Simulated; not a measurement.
# YLuI2 (model structure): convergence and level of theory in optics

Aim: to see which settings the spectrum of YLuI2 (model structure) depends on, and what each costs. The structure is a model built here, which may or may not match a known phase.

Main program and level: unnamed code; DFT, PBE, plane-wave PAW, default files, scalar-relativistic, independent-particle optical response without local fields.

**1. The structure**

The cell holds 4 atoms: 1 Lu, 2 I and 1 Y. Its edges and angles: a = 3.940 Å, b = 3.940 Å, c = 37.922 Å, α = 90.0°, β = 90.0°, γ = 120.0°. The Y of the upper face replaced by Lu in a single layer of YI. Vacuum lies along c. The height across the vacuum is the one that the program set for its solve, not the one typed.

**2. Relaxation**

Spectra hang on bond lengths, so the cell is first brought to its minimum.

This step: DFT, PBE, plane-wave PAW, default files, scalar-relativistic, relaxation.

Input file input.yaml:

```yaml
crystal:
  lattice:
    - [3.93974086, 0.0, 0.0]
    - [-1.96987043, 3.41191566, 0.0]
    - [0.0, 0.0, 23.09031067]
  atoms:
    - { symbol: Lu, position: [0.66666667, 0.33333333, 0.56055819] }
    - { symbol: I, position: [0.0, 0.0, 0.65290433] }
    - { symbol: I, position: [0.66666667, 0.33333333, 0.34709567] }
    - { symbol: "Y", position: [0.0, 0.0, 0.43944181] }
  periodic: [true, true, false]
kpoints:
  mp_grid: { grid: [8, 8, 1] }
scf:
  occupations: { method: fermi_dirac, width: 0.05 }
hamiltonian:
  xc: pbe
  pseudopotentials: { kind: paw }
output:
  forces: true
  stress: true
relax:
  f_tol: 0.02
  max_steps: 50
  cell: {}
```

Command:

```bash
> dft run input.yaml --threads 4 --pin off --max-ram 8192MiB --backend cpu --events-out ev --progress --plain --runs-dir out
```

Numbers of over 12 decimals in the logs are rounded to 6 here.

Log:

```text
[...]
cell:  # Å, volume = 499.5347 Å³
    - [3.900043, 0.0, 0]
    - [-1.950022, 3.377537, 0]
    - [0, 0, 37.922434]
  atoms:
    - { symbol: Lu, position: [0.666667, 0.333333, 0.341035] }
    - { symbol: I, position: [-1.3877787807814457e-17, 2.3129647035674597e-18, 0.397148] }
    - { symbol: I, position: [0.666667, 0.333333, 0.211429] }
    - { symbol: Y, position: [-1.3877787807814457e-17, 2.3129647035674597e-18, 0.268153] }
[key lines of the parts left out:]
SCF converged after 8 iterations
Free energy (F): -33610.082104 eV
Fermi energy:    -4.224678 eV
P = ½ c Tr σ = -0.0217 N/m
```

Run time: 20 s. Hardware: 4 threads of Intel Xeon Platinum 8488C (Sapphire Rapids), shared host; peak memory 1 GiB; 75 s of CPU time.

With the open boundary the program solves in a cell lengthened to 37.9 Å along the normal; volumes below are of that cell.

The steps of the relaxation:

| step | energy less that of the first step (eV) | largest force component (eV/Å) | volume (Å³) |
| --- | --- | --- | --- |
| 1 | 0.0000 | 0.1584 | 509.76 |
| 2 | -0.0047 | 0.2117 | 503.25 |
| 3 | -0.0103 | 0.0147 | 501.18 |
| 4 | -0.0106 | 0.0041 | 499.53 |
| 5* | -0.0102 | 0.0041 | 499.53 |

Relaxation steps marked * repeat the geometry before them on a plane-wave basis chosen anew for their cell, so energy and pressure can jump there.

The run keeps the 6 symmetry operations that it works with, so distortions that break them were not tested.

| cell as run | before | after | change |
| --- | --- | --- | --- |
| a (Å) | 3.940 | 3.900 | -1.0 % |
| b (Å) | 3.940 | 3.900 | -1.0 % |

The atoms that moved most (Å, along periodic axes as changes of fractional coordinates times the final cell, across vacuum about the mean position):

```csv
atom,dx,dy,dz,length
Y4,0.000,0.000,0.022,0.022
I2,0.000,0.000,-0.015,0.015
Lu1,0.000,0.000,-0.011,0.011
```

The relaxed structure:

```
Lu I Y
1.0
     3.90004    0.00000    0.00000
    -1.95002    3.37754    0.00000
     0.00000    0.00000   37.92243
Lu I Y
1 2 1
Direct
  0.66667 0.33333 0.34104
  0.00000 0.00000 0.39715
  0.66667 0.33333 0.21143
  0.00000 0.00000 0.26815
```

The relaxation ends with a largest force component of 0.0041 eV/Å.

**3. Spectrum**

The spectrum is a sum over vertical transitions between filled and empty bands at the fixed density, so many empty bands are needed.

This step: DFT, PBE, plane-wave PAW, default files, scalar-relativistic, independent-particle optical response without local fields.

Input file input.yaml:

```yaml
crystal:
  lattice:
    - [3.900043323, 0.0, 0.0]
    - [-1.9500216615, 3.3775365936, 0.0]
    - [0.0, 0.0, 37.92243393]
  atoms:
    - { symbol: Lu, position: [0.6666666667, 0.3333333333, 0.3410353115] }
    - { symbol: I, position: [0.0, 0.0, 0.39714751] }
    - { symbol: I, position: [0.6666666667, 0.3333333333, 0.2114290288] }
    - { symbol: "Y", position: [0.0, 0.0, 0.2681533761] }
  periodic: [true, true, false]
kpoints:
  mp_grid: { grid: [10, 10, 1] }
scf:
  occupations: { method: fermi_dirac, width: 0.05 }
hamiltonian:
  xc: pbe
  pseudopotentials: { kind: paw }
output:
  optics:
    e_range: [0, 20]
    de: 0.05
    sigma: 0.05
    drude_damping: 0.1
    nscf_kmesh: { grid: [18, 18, 1] }
    bands: { spectra_wanted_up_to: 20 }
```

Log:

```text
[...]
Crystal: 4 atoms, lattice volume = 499.535 Å³
Basis set: ecut = 420 eV, 9883 PW (Γ)
Bands: 42, of which v1, the nominal top of the filled ones, is band 35 counted from 1 (34 counted from 0)
[...]
k-points: 14 of 100 (time reversal used)
[...]
SCF 1 converged in 15 iterations: F = -33610.081667 eV  dr2 = 2.74e-12
[...]
SCF converged after 15 iterations
Free energy (F): -33610.081667 eV
[...]
Fermi energy:    -4.222397 eV
[...]
(head of the table of spectra)
# intraband_term = drude
# n_periodic_directions = 2
# eps1_interband_at_0(xx yy zz xy xz yz) = 26.721372 26.721372 4.305764 -0.000000 0.000000 -0.000000
# eps1_interband_at_0_completed(xx yy zz) = 26.729287 26.729287 4.313633
# k_sum = mesh_cells
# eps2_relative_error = 0.0056
# drude_weight_relative_error = 0.0031
# eps1_interband_at_0_relative_error = 0.0096
# f_sum_interband_n_eff(xx yy zz) = 49.758004 49.758004 50.541688
# f_sum_interband_n_eff_momentum_only(xx yy zz) = 32.276195 32.276195 33.078724
# fermi_ev = -4.221225
# fermi_mp_grid = 18 18 1
# fermi_mp_shift = 0 0 0
# occupation_method = fermi_dirac
# smearing_width_ev = 5e-2
# drude_damping_ev = 1e-1
# drude_plasma_energy_squared_ev2(xx yy zz xy xz yz) = 2.236591 2.236591 0.000000 -0.000000 0.000000 0.000000
# drude_plasma_energy_ev(xx yy zz) = 1.495524 1.495524 0.000000
# f_sum_intraband_n_eff(xx yy zz) = 0.810285 0.810285 0.000000
# f_sum_n_eff(xx yy zz) = 50.568288 50.568288 50.541688 of n_electrons = 70.000000
```

The job ended after 5.3 min (4 threads; peak memory 3.5 GiB).

Read-outs, printed or worked out from the files:

* strongest absorbance peak: 5.593 eV
* peak absorbance: 20.20 %
* bands summed: 207
* spectra valid up to: 30.11 eV
* program's estimate of the k-sum error in Im epsilon: 0.56 %
* electrons in the f-sum: 50.57

The absorbance of the free sheet, E ∥ x or y has structure finer than the step of the table below, so its rows give means over 0.5 eV, whole bins alone (the curve runs from 0.3 to 20 eV). Peaks (eV: height): 4.05: 17.0, 5.60: 20.2, 6.45: 18.6, 6.95: 16.8, 7.75: 19.3, 8.50: 17.8, 9.70: 14.9.

Absorbance of the free sheet, E ∥ x or y against photon energy; means over each step:

| photon energy (eV) | absorbance of the free sheet, E ∥ x or y (%) |
| --- | --- |
| 1.0 | 3.72 |
| 1.5 | 4.47 |
| 2.0 | 4.99 |
| 2.5 | 3.24 |
| 3.0 | 4.60 |
| 3.5 | 8.48 |
| 4.0 | 12.5 |
| 4.5 | 7.81 |
| 5.0 | 12.6 |
| 5.5 | 17.5 |
| 6.0 | 15.6 |
| 6.5 | 16.5 |
| 7.0 | 15.3 |
| 7.5 | 16.4 |
| 8.0 | 16.5 |
| 8.5 | 15.5 |
| 9.0 | 12.4 |
| 9.5 | 13.5 |
| 10.0 | 13.0 |
| 10.5 | 10.1 |
| 11.0 | 9.09 |
| 11.5 | 8.61 |
| 12.0 | 7.45 |
| 12.5 | 6.09 |
| 13.0 | 5.38 |
| 13.5 | 4.50 |
| 14.0 | 4.12 |
| 14.5 | 3.69 |
| 15.0 | 3.48 |
| 15.5 | 3.42 |
| 16.0 | 2.95 |
| 16.5 | 2.64 |
| 17.0 | 2.36 |
| 17.5 | 2.46 |
| 18.0 | 2.36 |
| 18.5 | 2.05 |
| 19.0 | 1.74 |
| 19.5 | 1.73 |

**4. Spin-orbit coupling**

Spin-orbit coupling splits p, d and f bands, most on heavy atoms, and doubles the states to solve for.

This step: DFT, PBE, plane-wave PAW, default files, with spin-orbit coupling, independent-particle optical response without local fields.

input.yaml: that of step 3 with these lines changed.

```diff
@@ -17,3 +17,6 @@
   xc: pbe
-  pseudopotentials: { kind: paw }
+  pseudopotentials: { kind: paw_fr }
+magnetization:
+  noncollinear: true
+  spin_orbit: true
 output:
```

Log:

```text
Engine: dft, x86_64-unknown-linux-gnu
Pseudopotentials: kind: paw_fr
Pseudopotential: Lu, paw_fr, valence charge 25, recommended cutoff 420 eV (normal), Lu.paw#standard-fr
Pseudopotential: I, paw_fr, valence charge 17, recommended cutoff 420 eV (normal), I.paw#standard-fr
Pseudopotential: Y, paw_fr, valence charge 11, recommended cutoff 420 eV (normal), Y.paw#standard-fr
Functional definition: PBE
  parameter kappa = 0.804
  parameter beta = 0.066725
  exchange = pbe_x(kappa = kappa, mu = beta*pi^2/3)
  correlation = pbe_c(beta = beta)
non-collinear run that drives no moment, with spin-orbit: no starting moment large enough to seed its density (crystal.atoms[].spin), no starting occupations that ask for one, no magnetisation constraint and no magnetic field, so the semilocal B_xc is pinned to zero
Crystal: 4 atoms, lattice volume = 499.535 Å³
Basis set: ecut = 420 eV, 9883 PW (Γ)
Bands: 84, of which v1, the nominal top of the filled ones, is band 70 counted from 1 (69 counted from 0)
Symmetry: 6 space group operations + 6 with time reversal
Magnetic group: BNS 156.50 (UNI 1280), of the structure as read, at distance tolerance 7.9e-5 Å
k-points: 14 of 100 (time reversal used)
Projection manifold: j_resolved (fully-relativistic pseudo-atomic orbitals)
Non-local potential: Lu, projectors of the file, l = 0: 3, l = 1: 4, l = 2: 4, l = 3: 6
Non-local potential: I, projectors of the file, l = 0: 2, l = 1: 4, l = 2: 4, l = 3: 4
Non-local potential: Y, projectors of the file, l = 0: 3, l = 1: 4, l = 2: 4, l = 3: 2
PAW form: soft (Blöchl's): semilocal exchange-correlation on the pseudo side does not see the compensation charge
PAW one-centre angular grid: Lu, 590 points (default); XC on 64 Gauss nodes
PAW one-centre angular grid: I, 590 points (default); XC on 96 Gauss nodes
PAW one-centre angular grid: Y, 590 points (default); XC on 64 Gauss nodes
Initial density: superposition of atomic densities (neutral atoms: chi_scale 0, normalization atom)
Initial wavefunctions: pseudopotential atomic-orbital guess
Functional: x = pbe(κ = 0.804, μ = 0.219515), c = pbe(β = 0.066725)
SCF iter   1: F=—  HF=-33634.410961 eV  |F-HF|=—  |Δ(HF+E_count)|=         —  Δρ=9.82e-3  dr2=3.09e0  dr2_m=0.00e0 (ungated)  ethr=3.10e-3  |M|=0.00e0 ∫|m|=0.00e0 μB  |m|>n=0.0e0 m-floor=0.0e0 τ_xc=0.0e0  β_m=1.00  ⟨swp⟩=11.3  Hψ=7366  notcnv=0  defer=12
preconditioner: auto → LDOS  [metal: Δε(μ)=0.021 eV  Ē_g=7.162 eV  σ=0.050 eV  W_gap=0.11  n_scr=64 (ndim 8)  ℏωp=9.7 eV  f_vac=0.710  D(μ)=5.85/eV (n_scr^D=16)  β→1.0]
spin=Noncollinear: LDOS preconditioning applied to the charge; magnetization (m_x, m_y, m_z) channels mix plain (no charge-response kernel on spin).
SCF iter   2: F=—  HF=-33634.104074 eV  |F-HF|=—  |Δ(HF+E_count)|=   3.07e-1  Δρ=7.04e-3  dr2=3.72e-1  dr2_m=0.00e0 (ungated)  ethr=3.10e-3  |M|=0.00e0 ∫|m|=0.00e0 μB  |m|>n=0.0e0 m-floor=0.0e0 τ_xc=0.0e0  β_m=0.90  ⟨swp⟩=6.4  Hψ=2903  notcnv=0  defer=66
SCF iter   3: F=—  HF=-33634.101485 eV  |F-HF|=—  |Δ(HF+E_count)|=   2.59e-3  Δρ=5.44e-3  dr2=4.16e-1  dr2_m=0.00e0 (ungated)  ethr=5.32e-4  |M|=0.00e0 ∫|m|=0.00e0 μB  |m|>n=0.0e0 m-floor=0.0e0 τ_xc=0.0e0  β_m=0.71  ⟨swp⟩=5.4  Hψ=3210  notcnv=0  defer=66
SCF iter   4: F=—  HF=-33634.037642 eV  |F-HF|=—  |Δ(HF+E_count)|=   6.38e-2  Δρ=1.92e-3  dr2=4.47e-2  dr2_m=0.00e0 (ungated)  ethr=5.32e-4  |M|=0.00e0 ∫|m|=0.00e0 μB  |m|>n=0.0e0 m-floor=0.0e0 τ_xc=0.0e0  β_m=0.60  ⟨swp⟩=4.9  Hψ=2936  notcnv=0  defer=64
SCF iter   5: F=—  HF=-33634.026433 eV  |F-HF|=—  |Δ(HF+E_count)|=   1.12e-2  Δρ=1.14e-3  dr2=1.96e-2  dr2_m=0.00e0 (ungated)  ethr=6.39e-5  |M|=0.00e0 ∫|m|=0.00e0 μB  |m|>n=0.0e0 m-floor=0.0e0 τ_xc=0.0e0  β_m=0.58  ⟨swp⟩=4.1  Hψ=3504  notcnv=0  defer=64
SCF iter   6: F=—  HF=-33634.024306 eV  |F-HF|=—  |Δ(HF+E_count)|=   2.13e-3  Δρ=5.09e-4  dr2=5.42e-3  dr2_m=0.00e0 (ungated)  ethr=2.80e-5  |M|=0.00e0 ∫|m|=0.00e0 μB  |m|>n=0.0e0 m-floor=0.0e0 τ_xc=0.0e0  β_m=0.68  ⟨swp⟩=2.4  Hψ=1608  notcnv=0  defer=64
SCF iter   7: F=—  HF=-33634.024343 eV  |F-HF|=—  |Δ(HF+E_count)|=   3.66e-5  Δρ=1.76e-4  dr2=5.27e-4  dr2_m=0.00e0 (ungated)  ethr=7.74e-6  |M|=0.00e0 ∫|m|=0.00e0 μB  |m|>n=0.0e0 m-floor=0.0e0 τ_xc=0.0e0  β_m=0.66  ⟨swp⟩=2.6  Hψ=1802  notcnv=0  defer=64
SCF iter   8: F=—  HF=-33634.024348 eV  |F-HF|=—  |Δ(HF+E_count)|=   5.61e-6  Δρ=7.83e-5  dr2=1.42e-4  dr2_m=0.00e0 (ungated)  ethr=7.53e-7  |M|=0.00e0 ∫|m|=0.00e0 μB  |m|>n=0.0e0 m-floor=0.0e0 τ_xc=0.0e0  β_m=0.76  ⟨swp⟩=3.1  Hψ=2069  notcnv=0  defer=64
SCF iter   9: F=—  HF=-33634.024357 eV  |F-HF|=—  |Δ(HF+E_count)|=   9.11e-6  Δρ=4.16e-5  dr2=2.82e-5  dr2_m=0.00e0 (ungated)  ethr=2.03e-7  |M|=0.00e0 ∫|m|=0.00e0 μB  |m|>n=0.0e0 m-floor=0.0e0 τ_xc=0.0e0  β_m=0.70  ⟨swp⟩=2.1  Hψ=1343  notcnv=0  defer=64
[...]
SCF iter  13: F=—  HF=-33634.024539 eV  |F-HF|=—  |Δ(HF+E_count)|=   9.99e-9  Δρ=8.93e-7  dr2=5.40e-9  dr2_m=0.00e0 (ungated)  ethr=6.04e-11  |M|=0.00e0 ∫|m|=0.00e0 μB  |m|>n=0.0e0 m-floor=0.0e0 τ_xc=0.0e0  β_m=0.72  ⟨swp⟩=2.9  Hψ=2579  notcnv=0  defer=64
SCF iter  14: F=—  HF=-33634.024539 eV  |F-HF|=—  |Δ(HF+E_count)|=  5.82e-10  Δρ=3.10e-7  dr2=5.33e-10  dr2_m=0.00e0 (ungated)  ethr=7.71e-12  |M|=0.00e0 ∫|m|=0.00e0 μB  |m|>n=0.0e0 m-floor=0.0e0 τ_xc=0.0e0  β_m=0.68  ⟨swp⟩=3.1  Hψ=2640  notcnv=0  defer=64
SCF iter  15: F=—  HF=-33634.024539 eV  |F-HF|=—  |Δ(HF+E_count)|=   1.27e-9  Δρ=1.27e-7  dr2=1.35e-10  dr2_m=0.00e0 (ungated)  ethr=1.00e-12  |M|=0.00e0 ∫|m|=0.00e0 μB  |m|>n=0.0e0 m-floor=0.0e0 τ_xc=0.0e0  β_m=0.70  ⟨swp⟩=3.1  Hψ=2930  notcnv=0  defer=64
SCF iter  16: F=—  HF=-33634.024539 eV  |F-HF|=—  |Δ(HF+E_count)|=  2.55e-10  Δρ=3.56e-8  dr2=1.92e-11  dr2_m=0.00e0 (ungated)  ethr=1.00e-12  |M|=0.00e0 ∫|m|=0.00e0 μB  |m|>n=0.0e0 m-floor=0.0e0 τ_xc=0.0e0  β_m=0.85  ⟨swp⟩=1.2  Hψ=1115  notcnv=0  defer=64
SCF iter  17: F=-33634.024539 eV  HF=-33634.024539 eV  |F-HF|=1.75e-10  |Δ(HF+E_count)|=  5.09e-11  Δρ=1.74e-8  dr2=1.72e-12  dr2_m=0.00e0 (ungated)  ethr=1.00e-12  |M|=0.00e0 ∫|m|=0.00e0 μB  |m|>n=0.0e0 m-floor=0.0e0 τ_xc=0.0e0  ⟨swp⟩=22.4  Hψ=7156  notcnv=0
SCF 1 converged in 17 iterations: F = -33634.024539 eV  dr2 = 1.72e-12
[...]
NSCF: frozen V_eff on 37 k-points
```

Elapsed: 25 min, on 4 threads; peak memory 7.2 GiB.

Reading the cycles: dr2 is the Hartree energy of the density residual (eV), the measure of convergence; HF is the Harris–Foulkes estimate of the energy, which meets the free energy F at convergence.

The run was cut off at the time limit after its SCF cycle had converged; no result of it is taken.

**5. Functional r2SCAN**

r2SCAN is a meta-GGA; through the kinetic-energy density it tends to open gaps somewhat over a GGA.

This step: DFT, r2SCAN, plane-wave PAW, default files, scalar-relativistic, independent-particle optical response without local fields.

input.yaml: that of step 4 with these lines changed.

```diff
@@ -16,7 +16,4 @@
 hamiltonian:
-  xc: pbe
-  pseudopotentials: { kind: paw_fr }
-magnetization:
-  noncollinear: true
-  spin_orbit: true
+  xc: r2scan
+  pseudopotentials: { kind: paw }
 output:
```

Log:

```text
[...]
Crystal: 4 atoms, lattice volume = 499.535 Å³
Basis set: ecut = 500 eV, 12661 PW (Γ), exchange–correlation on 120×120×1152 points (64 copies of the dense FFT grid, shifted against one another)
Bands: 42, of which v1, the nominal top of the filled ones, is band 35 counted from 1 (34 counted from 0)
[...]
k-points: 14 of 100 (time reversal used)
[...]
SCF 1 converged in 17 iterations: F = -33663.099090 eV  dr2 = 5.09e-12
[...]
SCF converged after 17 iterations
Free energy (F): -33663.099090 eV
[...]
Fermi energy:    -4.247679 eV
[...]
(head of the table of spectra)
# intraband_term = drude
# n_periodic_directions = 2
[...]
# eps1_interband_at_0_completed(xx yy zz) = 31.575926 31.575926 3.853938
# k_sum = mesh_cells
# eps2_relative_error = 0.0058
# drude_weight_relative_error = 0.0017
# eps1_interband_at_0_relative_error = 0.0092
# f_sum_interband_n_eff(xx yy zz) = 51.445092 51.445092 52.225983
# f_sum_interband_n_eff_momentum_only(xx yy zz) = 30.781477 30.781477 31.496543
# fermi_ev = -4.247098
# fermi_mp_grid = 18 18 1
# fermi_mp_shift = 0 0 0
# occupation_method = fermi_dirac
# smearing_width_ev = 5e-2
# drude_damping_ev = 1e-1
[...]
# drude_plasma_energy_ev(xx yy zz) = 1.498695 1.498695 0.000000
# f_sum_intraband_n_eff(xx yy zz) = 0.813725 0.813725 0.000000
# f_sum_n_eff(xx yy zz) = 52.258818 52.258818 52.225983 of n_electrons = 70.000000
```

It took 9.3 min on 4 threads; peak memory 4.9 GiB; 32 min of CPU time.

Numbers from this step:

```
strongest absorbance peak                           : 8.614 eV
peak absorbance                                     : 20.27 %
bands summed                                        : 205
spectra valid up to                                 : 30.58 eV
program's estimate of the k-sum error in Im epsilon : 0.58 %
electrons in the f-sum                              : 52.26
```

The absorbance of the free sheet has structure finer than the step of the table below, so its rows give means over 0.5 eV, whole bins alone (the curve runs from 0.3 to 20 eV). Peaks (eV: height): base run 4.05: 17.0, 5.60: 20.2, 6.45: 18.6, 6.95: 16.8, 7.75: 19.3, 8.50: 17.8, 9.70: 14.9; functional r2SCAN 4.45: 16.8, 6.05: 19.5, 7.00: 19.2, 7.55: 18.0, 8.35: 18.9, 8.60: 20.2, 9.20: 17.2.

The runs together. The absorbance of the free sheet by photon energy; means over each step:

| photon energy (eV) | base run (%) | functional r2SCAN (%) |
| --- | --- | --- |
| 1.0 | 3.72 | 3.14 |
| 1.5 | 4.47 | 2.90 |
| 2.0 | 4.99 | 5.92 |
| 2.5 | 3.24 | 3.91 |
| 3.0 | 4.60 | 2.32 |
| 3.5 | 8.48 | 5.61 |
| 4.0 | 12.5 | 8.80 |
| 4.5 | 7.81 | 11.9 |
| 5.0 | 12.6 | 7.68 |
| 5.5 | 17.5 | 10.8 |
| 6.0 | 15.6 | 17.1 |
| 6.5 | 16.5 | 14.3 |
| 7.0 | 15.3 | 16.7 |
| 7.5 | 16.4 | 15.9 |
| 8.0 | 16.5 | 15.9 |
| 8.5 | 15.5 | 18.2 |
| 9.0 | 12.4 | 15.4 |
| 9.5 | 13.5 | 14.6 |
| 10.0 | 13.0 | 13.2 |
| 10.5 | 10.1 | 14.4 |
| 11.0 | 9.09 | 11.6 |
| 11.5 | 8.61 | 10.1 |
| 12.0 | 7.45 | 9.13 |
| 12.5 | 6.09 | 8.61 |
| 13.0 | 5.38 | 7.38 |
| 13.5 | 4.50 | 5.91 |
| 14.0 | 4.12 | 5.35 |
| 14.5 | 3.69 | 4.52 |
| 15.0 | 3.48 | 4.30 |
| 15.5 | 3.42 | 3.69 |
| 16.0 | 2.95 | 3.81 |
| 16.5 | 2.64 | 3.40 |
| 17.0 | 2.36 | 2.97 |
| 17.5 | 2.46 | 2.58 |
| 18.0 | 2.36 | 2.54 |
| 18.5 | 2.05 | 2.54 |
| 19.0 | 1.74 | 2.26 |
| 19.5 | 1.73 | 2.16 |

The strongest peak, at 5.59 eV before, now lies at 8.61 eV, at 1.8 times the base run's time.

(Continued in part 2 of 2.)

[Logs are printed without paths, hosts, clocks, repeated set-up lines and the standing remarks that a program may print on its own settings, such as how far it seeks lower states.]

[Hosts, paths, dates, database ids (printed as entryN), source tags and the programs' standing remarks are cut or masked in the printed files.]
